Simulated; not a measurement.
## Dielectric function and optical constants of KZnF3

What colour and refractive index does KZnF3 have at this level of theory?

Main program and level: unnamed code; DFT, r2SCAN, plane-wave PAW, default files, scalar-relativistic, independent-particle optical response without local fields.

## (1) Set-up

It takes space group Pm-3m (No. 221, cubic). The conventional cell has a = 4.050 Å, b = 4.050 Å, c = 4.050 Å, α = 90.00°, β = 90.00°, γ = 90.00°. Nearest to Zn lie 6 F at 2.02 Å. Nearest to K lie 12 F at 2.86 Å. Nearest to F lie 2 Zn at 2.02 Å and 4 K at 2.86 Å. Farther neighbours and most contacts between anions are not listed.

Coordinates:

```cif
data_structure
_symmetry_space_group_name_H-M 'P 1'
_symmetry_Int_Tables_number 1
_cell_length_a 4.0500
_cell_length_b 4.0500
_cell_length_c 4.0500
_cell_angle_alpha 90.000
_cell_angle_beta 90.000
_cell_angle_gamma 90.000
_cell_volume 66.43
loop_
_atom_site_label
_atom_site_type_symbol
_atom_site_fract_x
_atom_site_fract_y
_atom_site_fract_z
_atom_site_occupancy
Zn1 Zn 0.50000 0.50000 0.50000 1
K2 K 0.00000 0.00000 0.00000 1
F3 F 0.50000 0.00000 0.50000 1
F4 F 0.00000 0.50000 0.50000 1
F5 F 0.50000 0.50000 0.00000 1
```

## (2) Ground state and bands

The self-consistent density comes first; it also tells whether there is a gap, which decides the occupations and the need for a Drude term.

This step: DFT, r2SCAN, plane-wave PAW, default files, scalar-relativistic, ground state.

input.yaml

```yaml
crystal:
  lattice:
    - [4.05, 0.0, 0.0]
    - [0.0, 4.05, 0.0]
    - [0.0, 0.0, 4.05]
  atoms:
    - { symbol: Zn, position: [0.5, 0.5, 0.5] }
    - { symbol: K, position: [0.0, 0.0, 0.0] }
    - { symbol: F, position: [0.5, 0.0, 0.5] }
    - { symbol: F, position: [0.0, 0.5, 0.5] }
    - { symbol: F, position: [0.5, 0.5, 0.0] }
kpoints:
  mp_grid: { grid: [6, 6, 6] }
  band_path:
    path:
      - [[0.0, 0.0, 0.0], [0.0, 0.5, 0.0], [0.5, 0.5, 0.0], [0.0, 0.0, 0.0], [0.5, 0.5, 0.5], [0.0, 0.5, 0.0]]
      - [[0.5, 0.5, 0.0], [0.5, 0.5, 0.5]]
    npoints: 8
scf:
  occupations: { method: fermi_dirac, width: 0.05 }
  n_extra_bands: 9
hamiltonian:
  xc: r2scan
  pseudopotentials: { kind: paw }
output:
  forces: true
  stress: true
  populations: true
  write_bands: true
```

Launch:

```console
dft run input.yaml --threads 4 --pin off --max-ram 8192MiB --backend cpu --events-out ev --progress --plain --runs-dir out
```

Planned after this: spectrum. Settings of the main run: response mesh 6×6×6, line width 0.1 eV, cutoff 500 eV, fixed occupations.

Before running: what should come out for the gap on the path and least direct gap on the path?

Light drives vertical transitions, so the absorption sets in only above the least direct gap, 6.59 eV, apart from the broadening. At this level (r2SCAN, independent particles) KZnF3 has ε∞ = 2.30 and n = 1.52 at 1550 nm; absorption sets in near 6.6 eV. The gap is indirect (4.63 eV), so absorption without phonons can begin only at the direct gap of 6.59 eV.

* gap on the path: 4.63 eV
* least direct gap on the path: 6.59 eV
* electronic dielectric constant ε∞, mean over x, y and z (by symmetry where fewer were run) (independent particles): 2.30
* absorption onset, first axis (α over 10⁴ cm⁻¹, or the direct gap if that lies higher): 6.59 eV

Absorption passes 10⁴ cm⁻¹ from the direct gap on, 6.59 eV, in the ultraviolet, so the visible is passed. Distinct maxima of Im ε, read by a parabola through the highest points, lie at 8.64 eV (1.5), 9.49 eV (1.4), 10.43 eV (0.93) and 11.91 eV (1.9). Through 1 µm of it, D65 light comes out colourless (x = 0.313, y = 0.329; 92 % transmitted). Excitons and phonon-assisted transitions are missing, and so are local fields; r2SCAN gaps are as a rule too small, which pulls the onset down and ε∞ up. In the base run ε includes the program's bounded estimate of what the bands above those summed add.

Measured cost of the runs behind these results (r2SCAN, KZnF3, 5 atoms, k-mesh 6×6×6, cutoff 500 eV), all on 4 threads of Intel Xeon at 2.70GHz, shared host:

| run | dense mesh | wall time |
| --- | --- | --- |
| SCF and bands | – | 3.5 s |
| SCF and optical response | 6×6×6 | 15 s |

[Logs are printed without paths, hosts, clocks, repeated set-up lines and the standing remarks that a program may print on its own settings, such as how far it seeks lower states.]

[Hosts, paths, dates, database ids (printed as entryN), source tags and the programs' standing remarks are cut or masked in the printed files.]
